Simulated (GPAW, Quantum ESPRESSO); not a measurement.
# Li2O (Fm-3m): the O K absorption edge, part 3 of 6

Do two independent programs agree on the O K edge of Li2O (Fm-3m)? The same cell and functional are run with XSpectra and with GPAW.

Quantum ESPRESSO 7.5 and GPAW 26.7.0; core-hole supercells, plane-wave PAW PBE.

So far. Step 2 (The field without a hole (Quantum ESPRESSO)): The mesh shows a gap of 5.00 eV, so the hole is first treated in a charged cell, without the excited electron. Step 3 (Spectrum without a core hole, O atom 1 (Quantum …): Main maxima below 24 eV (height): 2.6 eV (1.54), 8.6 eV (3.79), 13.4 eV (0.67), 17.8 eV (1.14) and 21.4 eV (2.03). A K edge sees empty p states on the absorber.

### Step 8. Spectrum with FCH, O atom 1 (Quantum ESPRESSO)

Level of this step: X-ray absorption near-edge structure, plane-wave PAW PBE, one-electron final states by a Lanczos continued fraction (Quantum ESPRESSO).

The Lanczos recursion gives the spectrum without computing empty bands; each polarisation needs a run of its own on the full k mesh. xe0 is set between filled and empty states, and states below it are cut. The file of filecore holds the core orbital, taken from the hole-free data set.

The input, xspectra.in:

```
&input_xspectra
   calculation='xanes_dipole', edge='K'
   prefix='x', outdir='tmp', xiabs=1, xe0=5.5157
   xonly_plot=.false., x_save_file='xanes.sav'
   xniter=3000, xcheck_conv=20, xerror=0.005
   xcoordcrys=.false., xepsilon(1)=1, xepsilon(2)=0, xepsilon(3)=0
/
&plot
   xnepoint=413, xemin=-10, xemax=45, terminator=.true., cut_occ_states=.true.
   xgamma=0.4
/
&pseudos
   filecore='../O.wfc'
/
&cut_occ
   cut_desmooth=0.1, cut_stepl=0.05, cut_stepu=0.05, cut_ierror=1e-5
/
5 4 5 0 0 0
```

xspectra_1.in, as its differences from xspectra.in of step 8:

```diff
@@ -5,3 +5,3 @@
    xniter=3000, xcheck_conv=20, xerror=0.005
-   xcoordcrys=.false., xepsilon(1)=1, xepsilon(2)=0, xepsilon(3)=0
+   xcoordcrys=.false., xepsilon(1)=0, xepsilon(2)=0, xepsilon(3)=1
 /
```

Command:

```console
> OMP_NUM_THREADS=1 mpirun --oversubscribe --bind-to none -np 4 xspectra.x -nk 4 -in xspectra.in > xspectra.out
```

What it wrote:

```text
     [... banner and references ...]
Reading input_file

     calculation: xanes_dipole

     xepsilon  [cartesian coordinates]:   1.000000   0.000000   0.000000

     xonly_plot: FALSE
        => complete calculation: Lanczos + spectrum plot

     filecore (core-wavefunction file): ../O.wfc

     main plot parameters:
        cut_occ_states: TRUE
        gamma_mode:  constant
        -> using xgamma [eV]:  0.40
        xemin [eV]: -10.00
        xemax [eV]:  45.00
        xnepoint:  413
        xe0 [eV]:   5.515700 (energy zero read in input file)

     WARNING: variable ef_r is obsolete

                      Reading SCF save directory: x.save

     tmp/x.save/

     Exchange-correlation= PBE
                           (   1   4   3   4   0   0   0)

     G-vector sticks info

                           Getting the Fermi energy

     From SCF save directory:
        ehomo [eV]:    3.1522 (highest occupied level)
        elumo [eV]:    7.8792 (lowest occupied level)
        ef    [eV]:    3.1522

     -> ef (in eV) will be written in x_save_file

                           Energy zero of the spectrum

     -> ef will NOT be used as energy zero of the spectrum
       (because xe0 read in input file)

     G-vector sticks info

     bravais-lattice index     =            0
     lattice parameter (alat)  =      10.6695  a.u.
     unit-cell volume          =     991.7236 (a.u.)^3
     number of atoms/cell      =           18
     number of atomic types    =            3
     number of electrons       =        72.00
     number of Kohn-Sham states=           40
     kinetic-energy cutoff     =      50.0000  Ry
     charge density cutoff     =     360.0000  Ry
     Exchange-correlation= PBE
                           (   1   4   3   4   0   0   0)

     celldm(1)=  10.669533  celldm(2)=   0.000000  celldm(3)=   0.000000
     celldm(4)=   0.000000  celldm(5)=   0.000000  celldm(6)=   0.000000

     crystal axes: (cart. coord. in units of alat)
               a(1) = (  -0.408248  -0.408248  -0.816497 )
               a(2) = (  -0.408248  -0.408248   0.816497 )
               a(3) = (  -0.408248   0.816497   0.408248 )

     reciprocal axes: (cart. coord. in units 2 pi/alat)
               b(1) = ( -1.020621 -0.204124 -0.612372 )
               b(2) = ( -0.612372 -0.612372  0.612372 )
               b(3) = ( -0.816497  0.816497  0.000000 )

     ../pp/O.pbe-n-kjpaw-1sch.UPF
     Pseudo is Projector augmented-wave + core cor, Zval =  7.0
     Shape of augmentation charge: PSQ
     Using radial grid of 1095 points,  4 beta functions with:
                l(1) =   0
                l(2) =   0
                l(3) =   1
                l(4) =   1
     Q(r) pseudized with 0 coefficients

     ../pp/O.pbe-n-kjpaw.UPF
     Pseudo is Projector augmented-wave + core cor, Zval =  6.0
     Shape of augmentation charge: PSQ
     Using radial grid of 1095 points,  4 beta functions with:
                l(1) =   0
                l(2) =   0
                l(3) =   1
                l(4) =   1
     Q(r) pseudized with 0 coefficients

     PseudoPot. #3 for Li:     Pseudo is Projector augmented-wave, Zval =  3.0

     atomic species   valence    mass     pseudopotential
     O0                7.00     1.00000     O ( 1.00)
     O                 6.00     1.00000     O ( 1.00)
     Li                3.00     1.00000     Li( 1.00)

      4 Sym. Ops., with inversion, found

   Cartesian axes

     site n.     atom                  positions (alat units)
         1        O0     tau(   1) = (  -0.0000000   0.0000000   0.0000000  )
         2        O      tau(   2) = (  -0.4082483  -0.0000000  -0.4082483  )
         3        O      tau(   3) = (  -0.4082483  -0.4082483   0.0000000  )
         4        O      tau(   4) = (  -0.4082483   0.4082483   0.0000000  )
         5        O      tau(   5) = (  -0.4082483  -0.0000000   0.4082483  )
         6        O      tau(   6) = (  -0.8164966   0.0000000   0.0000000  )
         7        Li     tau(   7) = (  -0.6123724  -0.6123724  -0.2041241  )
[...]
10        Li     tau(  10) = (  -0.6123724   0.2041241   0.6123724  )
        11        Li     tau(  11) = (  -0.2041241   0.2041241   0.2041241  )
[...]
16        Li     tau(  16) = (  -1.0206207  -0.2041241   0.2041241  )
        17        Li     tau(  17) = (  -0.6123724  -0.2041241  -0.2041241  )
        18        Li     tau(  18) = (  -0.6123724   0.2041241   0.2041241  )

     number of k points=   100

     Number of k-points >= 100: set verbosity='high' to print them.

     Dense  grid:   114505 G-vectors     FFT dimensions: (  72,  72,  72)

     Smooth grid:    47191 G-vectors     FFT dimensions: (  50,  50,  50)

     The potential is recalculated from file :
     tmp/x.save/charge-density

     Starting wfcs are   84 atomic wfcs
     Checking if some PAW data can be deallocated...

               Reading core wavefunction file for the absorbing atom

     ../O.wfc successfully read

                              Attributing the PAW radii
                     for the absorbing atom [units: Bohr radius]

        PAW proj 1: r_paw(l= 0)= 1.95  (1.5*r_cut)
        PAW proj 2: r_paw(l= 0)= 1.95  (1.5*r_cut)
        PAW proj 3: r_paw(l= 1)= 2.03  (1.5*r_cut)
        PAW proj 4: r_paw(l= 1)= 2.03  (1.5*r_cut)

        NB: The calculation will not necessary use all these r_paw values.
            - For a edge in the electric-dipole approximation,
              only the r_paw(l=1) values are used.
            - For a K edge in the electric-quadrupole approximation,
              only the r_paw(l=2) values are used.

            - For a L2 or L3 edge in the electric-quadrupole approximation,

              all projectors (s, p and d) are used.

                          Starting XANES calculation
                     in the electric dipole approximation

     Method of calculation based on the Lanczos recursion algorithm
        - STEP 1: Construction of a kpoint-dependent Lanczos basis,
          in which the Hamiltonian is tridiagonal (each 'iter'
          corresponds to the calculation of one more Lanczos vector)
        - STEP 2: Calculation of the cross-section as a continued fraction
          averaged over the k-points.

     ... Begin STEP 1 ...

        Radial transition matrix element(s) used in the calculation of the
        initial vector of the Lanczos basis (|tilde{phi}_abs> normalized)
        | For PAW proj. (l=1) #1: radial matrix element =   0.158955460
        | For PAW proj. (l=1) #2: radial matrix element =   0.203554481

NB: the    25 k-point are not all listed below because npool=  4
        |-------------------------------------------------------------
        ! k-point #     1:  (-0.0000,  0.0000,  0.0000),  0.0200,   1
        |-------------------------------------------------------------
 okvan= T
        |   Norm of the initial Lanczos vector: 0.10977690E+00
        |   Estimated error at iter     20:   1.00490364
        |   Estimated error at iter     40:   0.20817049
        |   Estimated error at iter     60:   0.19947205
        |   Estimated error at iter     80:   0.14422733
        |   Estimated error at iter    100:   0.07124432
[...]
!   => CONVERGED at iter    320 with error=  0.00286987
        |-------------------------------------------------------------
        ! k-point #     2:  (-0.1633,  0.1633,  0.0000),  0.0200,   1
        |-------------------------------------------------------------
 okvan= T
        |   Norm of the initial Lanczos vector: 0.10979291E+00
[...]
!   => CONVERGED at iter    480 with error=  0.00385543
        |-------------------------------------------------------------
     [... 22 further k-points ...]
        ! k-point #    25:  (-0.8573,  0.6124, -0.1225),  0.0200,   1
        |-------------------------------------------------------------
 okvan= T
        |   Norm of the initial Lanczos vector: 0.10978647E+00
[...]
|   Estimated error at iter    420:   0.00988966
        |   Estimated error at iter    440:   0.00809870
        |   Estimated error at iter    460:   0.00708873
        !   => CONVERGED at iter    480 with error=  0.00471269

     Results of STEP 1 successfully written in x_save_file
     x_save_file name:
     ->  xanes.sav
     x_save_file version:  2

     ... End STEP 1 ...

     ... Begin STEP 2 ...

     The spectrum is calculated using the following parameters:
        xe0 [eV]:    5.5157
        the occupied states are elimintate from the spectrum
        xemin [eV]: -10.00
        xemax [eV]:  45.00
        xnepoint:  413
        constant broadening parameter [eV]:    0.400
        Core level energy [eV]:  -543.1
         (from electron binding energy of neutral atoms in X-ray data booklet)

     Cross-section successfully written in xanes.dat

     ... End STEP 2 ...

                                END JOB XSpectra
```

Wall time 3 min (4 MPI ranks of Arm Neoverse V1, shared host); peak memory 0.13 GiB.

The O K spectrum, O atom 1, full core hole (charged cell) (energy from the lowest empty level; intensity scaled to a mean of 1 over the first 20 eV; the points at xe0, where the cut of filled states can leave a spike, are interpolated):

```
E (eV)  intensity
  -2.0       0.06
  -1.5       0.07
  -1.0       0.10
  -0.5       0.14
   0.0       0.23
   0.5       0.45
   1.0       0.86
   1.5       1.49
   2.0       2.02
   2.5       1.79
   3.0       1.42
   3.5       0.84
   4.0       0.51
   4.5       0.47
   5.0       0.70
   5.5       1.23
   6.0       1.95
   6.5       2.43
   7.0       3.32
   7.5       3.01
   8.0       2.32
   8.5       1.54
   9.0       1.14
   9.5       0.86
  10.0       0.45
  10.5       0.32
  11.0       0.29
  11.5       0.31
  12.0       0.35
  12.5       0.45
  13.0       0.55
  13.5       0.52
  14.0       0.45
  14.5       0.39
  15.0       0.35
  15.5       0.35
  16.0       0.45
  16.5       0.69
  17.0       0.98
  17.5       1.24
  18.0       1.04
  18.5       0.68
  19.0       0.63
  19.5       0.68
  20.0       0.90
  20.5       1.54
  21.0       1.82
  21.5       1.23
  22.0       0.81
  22.5       0.58
  23.0       0.40
  23.5       0.33
  24.0       0.37
  24.5       0.41
  25.0       0.42
  25.5       0.41
  26.0       0.40
  26.5       0.42
  27.0       0.50
  27.5       0.51
  28.0       0.54
  28.5       0.59
  29.0       0.60
  29.5       0.51
  30.0       0.47
  30.5       0.52
  31.0       0.53
  31.5       0.52
  32.0       0.52
```

Main maxima below 24 eV (height): 1.9 eV (2.02), 7.1 eV (3.40), 13.1 eV (0.55), 17.5 eV (1.25) and 20.9 eV (1.90). 

The hole costs E(hole) − E(ground) = 532.34 eV, and the lowest empty level of the hole cell lies at 7.88 eV, which puts the zero at 540.22 eV. One term is added: -8.91 eV, since the hole is spin-paired here and a spin-polarised one costs that much less in the free atom (computed apart). The photon energy is then 531.31 eV. The functional and the charged cell's background leave an error of a few eV in such absolute values.

### Step 9. Another broadening

The final state's lifetime shortens with energy, so measured features broaden above the edge; the saved Lanczos coefficients are redrawn with a width that grows.

The input, xspectra_plot.in:

```
&input_xspectra
   calculation='xanes_dipole', edge='K'
   prefix='x', outdir='tmp', xiabs=1, xe0=5.5157
   xonly_plot=.true., x_save_file='xanes.sav'
   xniter=3000, xcheck_conv=20, xerror=0.005
   xcoordcrys=.false., xepsilon(1)=1, xepsilon(2)=0, xepsilon(3)=0
/
&plot
   xnepoint=413, xemin=-10, xemax=45, terminator=.true., cut_occ_states=.true.
   gamma_mode='variable', gamma_energy(1)=4, gamma_energy(2)=25, gamma_value(1)=0.3, gamma_value(2)=2.5
/
&pseudos
   filecore='../O.wfc'
/
&cut_occ
   cut_desmooth=0.1, cut_stepl=0.05, cut_stepu=0.05, cut_ierror=1e-5
/
5 4 5 0 0 0
```

Command:

```console
> OMP_NUM_THREADS=1 xspectra.x -in xspectra_plot.in > xspectra_plot.out
```

What it wrote:

```text
     [... banner and references ...]
Reading input_file
     -------------------------------------------------------------------------

     calculation: xanes_dipole

     xonly_plot: TRUE
        => only the spectrum plot

     main plot parameters:
        cut_occ_states: TRUE
        gamma_mode:  variable
        -> first, constant up to point ( 4.00, 0.30) [eV]
        -> then, linear up to point (25.00, 2.50) [eV]
        -> finally, constant up to xemax
        xemin [eV]: -10.00
        xemax [eV]:  45.00
        xnepoint:  413
[...]
xemin [eV]: -10.00
        xemax [eV]:  45.00
        xnepoint:  413
        energy-dependent broadening parameter:
         -> first, constant up to point ( 4.00, 0.30) [eV]
         -> then, linear up to point (25.00, 2.50) [eV]
         -> finally, constant up to xemax
        Core level energy [eV]:  -543.1
         (from electron binding energy of neutral atoms in X-ray data booklet)

     Cross-section successfully written in xanes.dat

     -------------------------------------------------------------------------
                                END JOB XSpectra
     -------------------------------------------------------------------------
[key lines of the parts left out:]
Fermi level [eV]:   3.1522
```

The job ended after 3.6 s (1 MPI rank; peak memory 0.05 GiB).

With a Lorentzian half width 0.3 eV up to 4 eV, rising linearly to 2.5 eV at 25 eV (counted from xe0, 2.4 eV below the zero used here), the maxima are 1.9 eV (2.18), 7.1 eV (2.43) and 20.5 eV (0.85).

### Step 10. Supercell with XCH, O atom 1 (Quantum ESPRESSO)

The holes are 5.6 Å apart. The excited electron is kept in the cell, where it fills the lowest empty states and screens the hole.

Changed against the first core-hole run: core hole to XCH.

The input, scf.in:

```
&control
   calculation='scf', prefix='x', pseudo_dir='../pp', outdir='tmp', tprnfor=.true.
/
&system
   ibrav=0, nat=18, ntyp=3, nbnd=45
   ecutwfc=50, ecutrho=360
   occupations='smearing', smearing='gaussian', degauss=0.003
/
&electrons
   conv_thr=1.8e-07, electron_maxstep=120
   mixing_beta=0.5
/
ATOMIC_SPECIES
O0 1.0 O.pbe-n-kjpaw-1sch.UPF
O 1.0 O.pbe-n-kjpaw.UPF
Li 1.0 Li.pbe-sl-kjpaw.UPF
CELL_PARAMETERS angstrom
  -2.30500000 -2.30500000 -4.61000000
  -2.30500000 -2.30500000 4.61000000
  -2.30500000 4.61000000 2.30500000
ATOMIC_POSITIONS crystal
O0   0.00000000 0.00000000 0.00000000
O    0.66666667 0.00000000 0.33333333
O    0.50000000 0.50000000 0.00000000
O    0.33333333 0.00000000 0.66666667
O    0.16666667 0.50000000 0.33333333
O    0.83333333 0.50000000 0.66666667
Li   0.87500000 0.62500000 0.00000000
Li   0.54166667 0.62500000 0.33333333
Li   0.37500000 0.12500000 0.00000000
Li   0.20833333 0.62500000 0.66666667
Li   0.04166667 0.12500000 0.33333333
Li   0.70833333 0.12500000 0.66666667
Li   0.62500000 0.87500000 0.00000000
Li   0.29166667 0.87500000 0.33333333
Li   0.12500000 0.37500000 0.00000000
Li   0.95833333 0.87500000 0.66666667
Li   0.79166667 0.37500000 0.33333333
Li   0.45833333 0.37500000 0.66666667
K_POINTS automatic
4 4 4 0 0 0
```

Command:

```console
> OMP_NUM_THREADS=1 mpirun --oversubscribe --bind-to none -np 4 pw.x -nk 4 -in scf.in > scf.out
```

What it wrote:

```text
     [... banner and references ...]
[banner, memory and clock lines left out]
using ibrav=0 with symmetry is DISCOURAGED, use correct ibrav instead

     G-vector sticks info

     bravais-lattice index     =            0
     lattice parameter (alat)  =      10.6695  a.u.
     unit-cell volume          =     991.7236 (a.u.)^3
     number of atoms/cell      =           18
     number of atomic types    =            3
     number of electrons       =        73.00
     number of Kohn-Sham states=           45
     kinetic-energy cutoff     =      50.0000  Ry
     charge density cutoff     =     360.0000  Ry
     scf convergence threshold =      1.8E-07
     mixing beta               =       0.5000
     number of iterations used =            8  plain     mixing
     Exchange-correlation= SLA  PW   PBX  PBC
                           (   1   4   3   4   0   0   0)

     celldm(1)=  10.669533  celldm(2)=   0.000000  celldm(3)=   0.000000
     celldm(4)=   0.000000  celldm(5)=   0.000000  celldm(6)=   0.000000

     crystal axes: (cart. coord. in units of alat)
               a(1) = (  -0.408248  -0.408248  -0.816497 )
               a(2) = (  -0.408248  -0.408248   0.816497 )
               a(3) = (  -0.408248   0.816497   0.408248 )

     reciprocal axes: (cart. coord. in units 2 pi/alat)
               b(1) = ( -1.020621 -0.204124 -0.612372 )
               b(2) = ( -0.612372 -0.612372  0.612372 )
               b(3) = ( -0.816497  0.816497  0.000000 )

     ../pp/O.pbe-n-kjpaw-1sch.UPF
     Pseudo is Projector augmented-wave + core cor, Zval =  7.0
     Shape of augmentation charge: PSQ
     Using radial grid of 1095 points,  4 beta functions with:
[...]
iteration # 15     ecut=    50.00 Ry     beta= 0.50
     Davidson diagonalization with overlap
     ethr =  4.64E-10,  avg # of iterations =  7.6

     End of self-consistent calculation

          k =-0.0000 0.0000 0.0000 (  5881 PWs)   bands (ev):

   -40.4202 -40.3051 -40.3020 -40.3003 -40.2977 -40.2525 -40.2058 -40.1453
   -39.4852 -39.4298 -39.4294 -39.3738 -18.0770 -12.4692 -12.3249 -12.2242
   -12.1137 -12.1087  -3.4802  -3.4788  -3.4679   0.4904   0.6763   0.6814
     1.2295   1.2577   1.5359   1.7047   1.8978   1.9031   2.1002   2.1420
     2.1803   2.7741   2.9152   2.9204   7.6563   9.6065   9.6587   9.9458
    10.2047  11.3674  12.1180  12.8435  13.2047

     [... bands of 23 further k-points ...]

     the Fermi energy is     8.1876 ev

!    total energy              =    -442.09378939 Ry
     total all-electron energy =     -1045.455959 Ry
     estimated scf accuracy    <       0.00000013 Ry
     smearing contrib. (-TS)   =      -0.00020385 Ry
     internal energy E=F+TS    =    -442.09358554 Ry

     The total energy is F=E-TS. E is the sum of the following terms:
     one-electron contribution =    -170.51779587 Ry
     hartree contribution      =     102.92317825 Ry
     xc contribution           =     -91.75803233 Ry
     ewald contribution        =    -231.50341335 Ry
     one-center paw contrib.   =     -51.23752224 Ry

     convergence has been achieved in  15 iterations

     Forces acting on atoms (cartesian axes, Ry/au):

     atom    1 type  1   force =     0.00000000   -0.00000000    0.00000000
     atom    2 type  2   force =    -0.00061175    0.00061175    0.00000000
     atom    3 type  2   force =    -0.00000000    0.00000000    0.00000000
[...]
atom   17 type  3   force =    -0.00124251   -0.00141078    0.00123789
     atom   18 type  3   force =    -0.00141078   -0.00124251    0.00123789

     Total force =     0.112076     Total SCF correction =     0.000035

     XML data file, charge density, pseudopotentials, collected wavefunctions
```

Elapsed: 81 s, on 4 MPI ranks; peak memory 0.19 GiB; 5.4 min of CPU time.

Energy with the hole: -14224.153 eV, cores included.

### Step 11. Excitation energy, O atom 1 (Quantum ESPRESSO)

With the excited electron kept in the cell the system stays neutral, and the energy difference is an excitation energy by itself. In a small cell that electron takes up a good share of the lowest empty band, or all of one, which shifts the value from the true onset.

The total-energy difference is 540.51 eV. With the free-atom term of -8.91 eV for this edge, the photon energy is 531.60 eV.

(Part 3 of 6 ends here.)

[Banner, clock and machine lines of the logs are left out without a mark of their own.]

[Logs are printed without paths, hosts, clocks, repeated set-up lines and the standing remarks that a program may print on its own settings, such as how far it seeks lower states.]

[Hosts, paths, dates, database ids (printed as entryN), source tags and the programs' standing remarks are cut or masked in the printed files.]

[Lists of maxima count a maximum above −3 eV only where it reaches 4 % of the highest in the window and stands out from its surroundings by 2 % of it (1.5 % where it reaches 55 %); shoulders and weaker maxima are passed over, and of the rest the first, up to two pre-edge ones and the few strongest are named.]
